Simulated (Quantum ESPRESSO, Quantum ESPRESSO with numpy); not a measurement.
# SiC (Moissanite 3C) under biaxial strain, [111] free, part 3 of 3

How do the gap, the valleys and the masses of SiC (Moissanite 3C) change in a film strained to its substrate, grown along [111]? The cell was relaxed beforehand at this level; its volume lies 1.5 % over that of the starting entry.

Quantum ESPRESSO 7.5; DFT PBE, scalar-relativistic, plane waves, PseudoDojo norm-conserving pseudopotentials, table sr-pbe-0.4.1-standard.

So far, gap (eV): step 4 (band edges, strain +0 %) 1.38; step 8 (strain 0.005) 1.35; step 10 (strain -0.01) 1.31; step 12 (strain 0.01) 1.32; step 14 (strain -0.015) 1.28.

## Step 16: Band edges, strain +1.5 %

File bands.in:

```
&CONTROL
  verbosity = 'high'
  calculation   = 'bands'
  prefix        = 'x'
  outdir        = './tmp'
  pseudo_dir    = './pseudo'
/
&SYSTEM
  nbnd = 12
  ibrav       = 0
  nat         = 2
  ntyp        = 2
  ecutwfc     = 82.0
  occupations = 'smearing'
  smearing    = 'gaussian'
  degauss     = 0.001
/
&ELECTRONS
  diago_full_acc = .true.
  diago_thr_init = 1.0d-9
  conv_thr         = 1.0d-10
  mixing_beta      = 0.7
  electron_maxstep = 100
/
ATOMIC_SPECIES
 Si     28.0850  Si.upf
 C      12.0110  C.upf
CELL_PARAMETERS angstrom
    -0.025945294    2.196606137    2.196606137
     2.196606137   -0.025945294    2.196606137
     2.196606137    2.196606137   -0.025945294
ATOMIC_POSITIONS crystal
 Si     0.000512724   0.000512724   0.000512724
 C      0.749487276   0.749487276   0.749487276
K_POINTS crystal
 106
   0.000000000  0.500000000  0.500000000 1
  -0.000165173  0.513984029  0.513984029 1
   0.013984029  0.499834827  0.513984029 1
   0.013984029  0.513984029  0.499834827 1
   0.009771407  0.509771407  0.519776403 1
  -0.010004997  0.510004997  0.500000000 1
   0.009771407  0.519776403  0.509771407 1
  -0.010004997  0.500000000  0.510004997 1
      [... 98 more points cut here ...]
```

Run with:

```bash
$ OMP_NUM_THREADS=1 mpirun -n 4 pw.x -nk 4 -in bands.in > bands.out
```

The program printed:

```text
[banner, memory and clock lines left out]
Program PWSCF v.7.5

     Atomic positions and unit cell read from directory:
     ./tmp/x.save/

     Message from routine setup:
     using ibrav=0 with symmetry is DISCOURAGED, use correct ibrav instead

     G-vector sticks info

     bravais-lattice index     =            0
     lattice parameter (alat)  =       5.8706  a.u.
     unit-cell volume          =     145.5828 (a.u.)^3
     number of atoms/cell      =            2
     number of atomic types    =            2
     number of electrons       =         8.00
[...]
23.2406  28.5721  30.3383  30.5877

          k = 0.7030 0.0239 0.0042 (  1806 PWs)   bands (ev):

    -1.2810   1.3123   5.7581   5.9562  10.3961  13.2017  22.4148  22.4950
    23.2393  28.5294  30.2888  30.6299

          k = 0.7030 0.0042 0.0239 (  1806 PWs)   bands (ev):

    -1.2810   1.3123   5.7581   5.9562  10.3961  13.2017  22.4148  22.4950
    23.2393  28.5294  30.2888  30.6299

     [... levels at further points cut ...]
          k = 0.0086-0.0086-0.0086 (  1831 PWs)   bands (ev):

    -6.1028   8.9133   8.9272   9.0761  14.6657  15.8914  15.8938  16.3165
    23.2413  23.2435  24.8146  25.8954

     XML data file, pseudopotentials, collected wavefunctions
```

The job ended after 6 s (4 MPI ranks of AMD EPYC 9B14 (Zen 4), shared host; peak memory 0.17 GiB).

Principal masses from central differences at 0.008 and 0.03 1/Å; none where several bands meet, where no mass tensor could be fitted or where the gap at the point is too small for a parabola; 0.04 and 0.08 1/Å away from Γ, extrapolated to zero step, since the plane-wave count jumps with k. Band extrema:

| band | point | k1 | k2 | k3 | valleys in the zone | degeneracy | E - E_VBM (eV) | direct gap there (eV) | m1 (m_e) | m2 (m_e) | m3 (m_e) | DOS mass of one valley (m_e) | conductivity mass (m_e) | non-parabolicity (1/eV) |
| --- | --- | --- | --- | --- | --- | --- | --- | --- | --- | --- | --- | --- | --- | --- |
| conduction | X | 0 | 0.5 | 0.5 | 3 | 1 | 1.29 | 4.399 | 0.215 | 0.248 | 0.686 | 0.332 | 0.296 | - |
| valence | Γ | 0 | 0 | 0 | 1 | 1 | 0 | 5.575 | 0.212 | 1.48 | 1.48 | 0.775 | 0.495 | - |

The gap is 1.290 eV, -85 meV against the first member of the series.

## Step 17: Cell, strain -2 %

File relax.in:

```
&CONTROL
  calculation   = 'relax'
  prefix        = 'x'
  outdir        = './tmp'
  pseudo_dir    = './pseudo'
  tprnfor       = .true.
  tstress       = .true.
  forc_conv_thr = 1.5d-04
  etot_conv_thr = 1.0d-06
  nstep         = 40
/
&SYSTEM
  ibrav       = 0
  nat         = 2
  ntyp        = 2
  ecutwfc     = 82.0
  occupations = 'smearing'
  smearing    = 'gaussian'
  degauss     = 0.001
/
&ELECTRONS
  conv_thr         = 1.0d-10
  mixing_beta      = 0.7
  electron_maxstep = 100
/
&IONS
/
ATOMIC_SPECIES
 Si     28.0850  Si.upf
 C      12.0110  C.upf
CELL_PARAMETERS angstrom
     0.035110325    2.181022052    2.181022052
     2.181022052    0.035110325    2.181022052
     2.181022052    2.181022052    0.035110325
ATOMIC_POSITIONS crystal
 Si     0.000000000   0.000000000   0.000000000
 C      0.750000000   0.750000000   0.750000000
K_POINTS automatic
 8 8 8 0 0 0
```

Run with:

```bash
$ OMP_NUM_THREADS=1 mpirun -n 4 pw.x -nk 4 -in relax.in > relax.out
```

The program printed:

```text
[banner, memory and clock lines left out]
Program PWSCF v.7.5

     Message from routine setup:
     using ibrav=0 with symmetry is DISCOURAGED, use correct ibrav instead

     G-vector sticks info

     bravais-lattice index     =            0
     lattice parameter (alat)  =       5.8291  a.u.
     unit-cell volume          =     136.6445 (a.u.)^3
     number of atoms/cell      =            2
     number of atomic types    =            2
[...]
bfgs converged in   4 scf cycles and   3 bfgs steps
     (criteria: energy <  1.0E-06 Ry, force <  1.5E-04 Ry/Bohr)

     End of BFGS Geometry Optimization

     Final energy             =     -20.5378882282 Ry

     File ./tmp/x.bfgs deleted, as requested
Begin final coordinates

ATOMIC_POSITIONS (crystal)
Si              -0.0008356469       -0.0008356469       -0.0008356469
C                0.7508356469        0.7508356469        0.7508356469
End final coordinates

     XML data file, charge density, pseudopotentials, collected wavefunctions
[key lines of the parts left out:]
!    total energy              =     -20.53788823 Ry
the Fermi energy is    10.9667 ev
convergence has been achieved in   4 iterations
```

Elapsed: 7.6 s, on 4 MPI ranks; peak memory 0.17 GiB; 30 s of CPU time.

With a free strain of +0.40 %, built into this cell, the stress on the free axis is gone.

## Step 18: Band edges, strain -2 %

File bands.in:

```
&CONTROL
  verbosity = 'high'
  calculation   = 'bands'
  prefix        = 'x'
  outdir        = './tmp'
  pseudo_dir    = './pseudo'
/
&SYSTEM
  nbnd = 12
  ibrav       = 0
  nat         = 2
  ntyp        = 2
  ecutwfc     = 82.0
  occupations = 'smearing'
  smearing    = 'gaussian'
  degauss     = 0.001
/
&ELECTRONS
  diago_full_acc = .true.
  diago_thr_init = 1.0d-9
  conv_thr         = 1.0d-10
  mixing_beta      = 0.7
  electron_maxstep = 100
/
ATOMIC_SPECIES
 Si     28.0850  Si.upf
 C      12.0110  C.upf
CELL_PARAMETERS angstrom
     0.035110325    2.181022052    2.181022052
     2.181022052    0.035110325    2.181022052
     2.181022052    2.181022052    0.035110325
ATOMIC_POSITIONS crystal
 Si    -0.000835647  -0.000835647  -0.000835647
 C      0.750835647   0.750835647   0.750835647
K_POINTS crystal
 159
   0.000000000  0.500000000  0.500000000 1
   0.000223519  0.513884818  0.513884818 1
   0.013884818  0.500223519  0.513884818 1
   0.013884818  0.513884818  0.500223519 1
   0.009976101  0.509976101  0.519636097 1
  -0.009659997  0.509659997  0.500000000 1
   0.009976101  0.519636097  0.509976101 1
  -0.009659997  0.500000000  0.509659997 1
      [... 151 more points cut here ...]
```

Run with:

```bash
$ OMP_NUM_THREADS=1 mpirun -n 4 pw.x -nk 4 -in bands.in > bands.out
```

The program printed:

```text
[banner, memory and clock lines left out]
Program PWSCF v.7.5

     Atomic positions and unit cell read from directory:
     ./tmp/x.save/

     Message from routine setup:
     using ibrav=0 with symmetry is DISCOURAGED, use correct ibrav instead

     G-vector sticks info

     bravais-lattice index     =            0
     lattice parameter (alat)  =       5.8291  a.u.
     unit-cell volume          =     136.6445 (a.u.)^3
     number of atoms/cell      =            2
     number of atomic types    =            2
     number of electrons       =         8.00
[...]
24.9084  30.0238  32.0622  32.3080

          k = 0.7130 0.0139-0.0057 (  1712 PWs)   bands (ev):

    -0.6883   1.9049   6.3795   6.6707  11.1250  14.2223  23.9244  23.9773
    24.9063  29.9854  32.0398  32.3401

          k = 0.7130-0.0057 0.0139 (  1712 PWs)   bands (ev):

    -0.6883   1.9049   6.3795   6.6707  11.1250  14.2223  23.9244  23.9773
    24.9063  29.9854  32.0398  32.3401

     [... levels at further points cut ...]
          k = 0.0674 0.0221-0.0217 (  1726 PWs)   bands (ev):

    -5.7388   9.4103   9.6160   9.7895  16.1680  17.1808  17.4418  17.5857
    23.6039  24.3457  26.6801  27.3883

     XML data file, pseudopotentials, collected wavefunctions
```

Elapsed: 7.1 s, on 4 MPI ranks; peak memory 0.17 GiB; 28 s of CPU time.

Principal masses from central differences at 0.008 and 0.03 1/Å; none where several bands meet, where no mass tensor could be fitted or where the gap at the point is too small for a parabola; 0.04 and 0.08 1/Å away from Γ, extrapolated to zero step, since the plane-wave count jumps with k; further search points (duplicates, points on the flank of a listed extremum, points without a mass tensor) are left out. Band extrema:

| band | point | k1 | k2 | k3 | valleys in the zone | degeneracy | E - E_VBM (eV) | direct gap there (eV) | m1 (m_e) | m2 (m_e) | m3 (m_e) | DOS mass of one valley (m_e) | conductivity mass (m_e) | non-parabolicity (1/eV) |
| --- | --- | --- | --- | --- | --- | --- | --- | --- | --- | --- | --- | --- | --- | --- |
| conduction | X | 0 | 0.5 | 0.5 | 3 | 1 | 1.239 | 4.412 | 0.206 | 0.248 | 0.665 | 0.324 | 0.289 | - |
| valence | Γ | 0 | 0 | 0 | 1 | 2 | 0 | 6.157 | - | - | - | - | - | - |

The gap is 1.239 eV, -136 meV against the first member of the series.

## Step 19: Cell, strain +2 %

Edit relax.in of step 17 so:

```diff
@@ -31,5 +31,5 @@
 CELL_PARAMETERS angstrom
-     0.035110325    2.181022052    2.181022052
-     2.181022052    0.035110325    2.181022052
-     2.181022052    2.181022052    0.035110325
+    -0.034558929    2.198941032    2.198941032
+     2.198941032   -0.034558929    2.198941032
+     2.198941032    2.198941032   -0.034558929
 ATOMIC_POSITIONS crystal
```

Run with:

```bash
$ OMP_NUM_THREADS=1 mpirun -n 4 pw.x -nk 4 -in relax.in > relax.out
```

The program printed:

```text
[banner, memory and clock lines left out]
Program PWSCF v.7.5

     Message from routine setup:
     using ibrav=0 with symmetry is DISCOURAGED, use correct ibrav instead

     G-vector sticks info

     bravais-lattice index     =            0
     lattice parameter (alat)  =       5.8770  a.u.
     unit-cell volume          =     146.8879 (a.u.)^3
     number of atoms/cell      =            2
     number of atomic types    =            2
[...]
bfgs converged in   4 scf cycles and   3 bfgs steps
     (criteria: energy <  1.0E-06 Ry, force <  1.5E-04 Ry/Bohr)

     End of BFGS Geometry Optimization

     Final energy             =     -20.5381518666 Ry

     File ./tmp/x.bfgs deleted, as requested
Begin final coordinates

ATOMIC_POSITIONS (crystal)
Si               0.0006637079        0.0006637079        0.0006637079
C                0.7493362921        0.7493362921        0.7493362921
End final coordinates

     XML data file, charge density, pseudopotentials, collected wavefunctions
[key lines of the parts left out:]
!    total energy              =     -20.53815187 Ry
the Fermi energy is     9.8688 ev
convergence has been achieved in   3 iterations
```

Wall time 7.7 s (4 MPI ranks); peak memory 0.17 GiB; 30 s of CPU time.

With a free strain of -0.37 %, built into this cell, the stress on the free axis is gone.

## Step 20: Band edges, strain +2 %

File bands.in:

```
&CONTROL
  verbosity = 'high'
  calculation   = 'bands'
  prefix        = 'x'
  outdir        = './tmp'
  pseudo_dir    = './pseudo'
/
&SYSTEM
  nbnd = 12
  ibrav       = 0
  nat         = 2
  ntyp        = 2
  ecutwfc     = 82.0
  occupations = 'smearing'
  smearing    = 'gaussian'
  degauss     = 0.001
/
&ELECTRONS
  diago_full_acc = .true.
  diago_thr_init = 1.0d-9
  conv_thr         = 1.0d-10
  mixing_beta      = 0.7
  electron_maxstep = 100
/
ATOMIC_SPECIES
 Si     28.0850  Si.upf
 C      12.0110  C.upf
CELL_PARAMETERS angstrom
    -0.034558929    2.198941032    2.198941032
     2.198941032   -0.034558929    2.198941032
     2.198941032    2.198941032   -0.034558929
ATOMIC_POSITIONS crystal
 Si     0.000663708   0.000663708   0.000663708
 C      0.749336292   0.749336292   0.749336292
K_POINTS crystal
 106
   0.000000000  0.500000000  0.500000000 1
  -0.000220009  0.513998893  0.513998893 1
   0.013998893  0.499779991  0.513998893 1
   0.013998893  0.513998893  0.499779991 1
   0.009743143  0.509743143  0.519797425 1
  -0.010054282  0.510054282  0.500000000 1
   0.009743143  0.519797425  0.509743143 1
  -0.010054282  0.500000000  0.510054282 1
      [... 98 more points cut here ...]
```

Run with:

```bash
$ OMP_NUM_THREADS=1 mpirun -n 4 pw.x -nk 4 -in bands.in > bands.out
```

The program printed:

```text
[banner, memory and clock lines left out]
Program PWSCF v.7.5

     Atomic positions and unit cell read from directory:
     ./tmp/x.save/

     Message from routine setup:
     using ibrav=0 with symmetry is DISCOURAGED, use correct ibrav instead

     G-vector sticks info

     bravais-lattice index     =            0
     lattice parameter (alat)  =       5.8770  a.u.
     unit-cell volume          =     146.8879 (a.u.)^3
     number of atoms/cell      =            2
     number of atomic types    =            2
     number of electrons       =         8.00
[...]
23.0521  28.3819  29.9697  30.3381

          k = 0.7017 0.0253 0.0055 (  1822 PWs)   bands (ev):

    -1.3620   1.2318   5.6372   5.8981  10.2894  13.0699  22.1665  22.2827
    23.0510  28.3378  29.9357  30.3760

          k = 0.7017 0.0055 0.0253 (  1822 PWs)   bands (ev):

    -1.3620   1.2318   5.6372   5.8981  10.2894  13.0699  22.1665  22.2827
    23.0510  28.3378  29.9357  30.3760

     [... levels at further points cut ...]
          k = 0.0086-0.0086-0.0086 (  1856 PWs)   bands (ev):

    -6.1431   8.7908   8.8049   8.9961  14.4182  15.6872  15.6894  16.2643
    23.0823  23.0853  24.5748  25.7070

     XML data file, pseudopotentials, collected wavefunctions
```

It took 5.7 s on 4 MPI ranks; peak memory 0.17 GiB; 22 s of CPU time.

Principal masses from central differences at 0.008 and 0.03 1/Å; none where several bands meet, where no mass tensor could be fitted or where the gap at the point is too small for a parabola; 0.04 and 0.08 1/Å away from Γ, extrapolated to zero step, since the plane-wave count jumps with k. Band extrema:

| band | point | k1 | k2 | k3 | valleys in the zone | degeneracy | E - E_VBM (eV) | direct gap there (eV) | m1 (m_e) | m2 (m_e) | m3 (m_e) | DOS mass of one valley (m_e) | conductivity mass (m_e) | non-parabolicity (1/eV) |
| --- | --- | --- | --- | --- | --- | --- | --- | --- | --- | --- | --- | --- | --- | --- |
| conduction | X | 0 | 0.5 | 0.5 | 3 | 1 | 1.263 | 4.35 | 0.211 | 0.255 | 0.689 | 0.334 | 0.297 | - |
| valence | Γ | 0 | 0 | 0 | 1 | 1 | 0 | 5.408 | 0.215 | 1.41 | 1.41 | 0.755 | 0.495 | - |

The gap is 1.263 eV, -112 meV against the first member of the series.

## Step 21: The series

This step: DFT PBE, scalar-relativistic, plane waves, PseudoDojo norm-conserving pseudopotentials, table sr-pbe-0.4.1-standard (Quantum ESPRESSO with numpy post-processing).

In-plane strain imposed, axis 111 free. Series, by row:

| imposed strain | strain of the first free axis | strain of the second free axis | pressure (GPa) | volume (Å³/atom) | gap (eV) | VBM | CBM | electron conductivity mass (m_e) | hole conductivity mass (m_e) | next valence level below the top (eV) |
| --- | --- | --- | --- | --- | --- | --- | --- | --- | --- | --- |
| -0.02 | 0.00405 | - | 8.35 | 10.12 | 1.239 | Γ | X (0,0.5,0.5) | 0.289 | 0.656 | - |
| -0.015 | 0.00301 | - | 6.13 | 10.22 | 1.278 | Γ | X (0,0.5,0.5) | 0.29 | 0.657 | - |
| -0.01 | 0.00199 | - | 4.01 | 10.31 | 1.314 | Γ | X (0,0.5,0.5) | 0.291 | 0.672 | - |
| -0.005 | 0.00102 | - | 1.96 | 10.4 | 1.346 | Γ | X (0,0.5,0.5) | 0.292 | 0.698 | 0.0591 |
| 0 | 0 | - | 0.01 | 10.5 | 1.375 | Γ | X (0,0.5,0.5) | 0.293 | 0.547 | - |
| 0.005 | -9.30e-4 | - | -1.87 | 10.6 | 1.346 | Γ | X (0,0.5,0.5) | 0.294 | 0.497 | 0.0541 |
| 0.01 | -0.00186 | - | -3.66 | 10.69 | 1.317 | Γ | X (0,0.5,0.5) | 0.295 | 0.491 | 0.1044 |
| 0.015 | -0.00277 | - | -5.37 | 10.79 | 1.29 | Γ | X (0,0.5,0.5) | 0.296 | 0.495 | - |
| 0.02 | -0.00367 | - | -7.01 | 10.88 | 1.263 | Γ | X (0,0.5,0.5) | 0.297 | 0.495 | - |

## Step 22: Outcome

```
strain -2 %   : gap 1.239 eV, electron conductivity mass 0.289 mₑ
strain -1.5 % : gap 1.278 eV, electron conductivity mass 0.29 mₑ
strain -1 %   : gap 1.314 eV, electron conductivity mass 0.291 mₑ
strain -0.5 % : gap 1.346 eV, electron conductivity mass 0.292 mₑ
strain +0 %   : gap 1.375 eV, electron conductivity mass 0.293 mₑ
strain +0.5 % : gap 1.346 eV, electron conductivity mass 0.294 mₑ
strain +1 %   : gap 1.317 eV, electron conductivity mass 0.295 mₑ
strain +1.5 % : gap 1.290 eV, electron conductivity mass 0.296 mₑ
strain +2 %   : gap 1.263 eV, electron conductivity mass 0.297 mₑ
```

**Reading.** Under compression the gap changes by -68 meV for each per cent of compression (line through 5 points, worst residual 4 meV). Under tension the gap changes by -56 meV for each per cent of tension (line through 5 points, worst residual 1 meV). At small strain the free axis responds with -0.19 times the imposed strain. The strain splits the valence top: the next level lies 59 meV below it at -0.5 % and 104 meV below it at +1 %. Without spin–orbit coupling, spacings that are not well above its splitting, and the hole masses, are not those of the real crystal. The structure type is kept, and no dislocations or phase changes relieve the strain. Valleys keep the names that they have in the unstrained crystal. The electron mass in the table averages three directions; which valleys are lowest decides the masses in and across the plane. Masses in the series are curvatures where the edge is a single band and thermal averages where it is degenerate or crowded, so they are not all alike in kind. Semilocal functionals usually give gaps that are too small, and light masses that are too light along with them.

[Launcher and loader lines and one remark on files are left out of these logs.]

[Logs are printed without paths, hosts, clocks, repeated set-up lines and the standing remarks that a program may print on its own settings, such as how far it seeks lower states.]

[Hosts, paths, dates, database ids (printed as entryN), source tags and the programs' standing remarks are cut or masked in the printed files.]
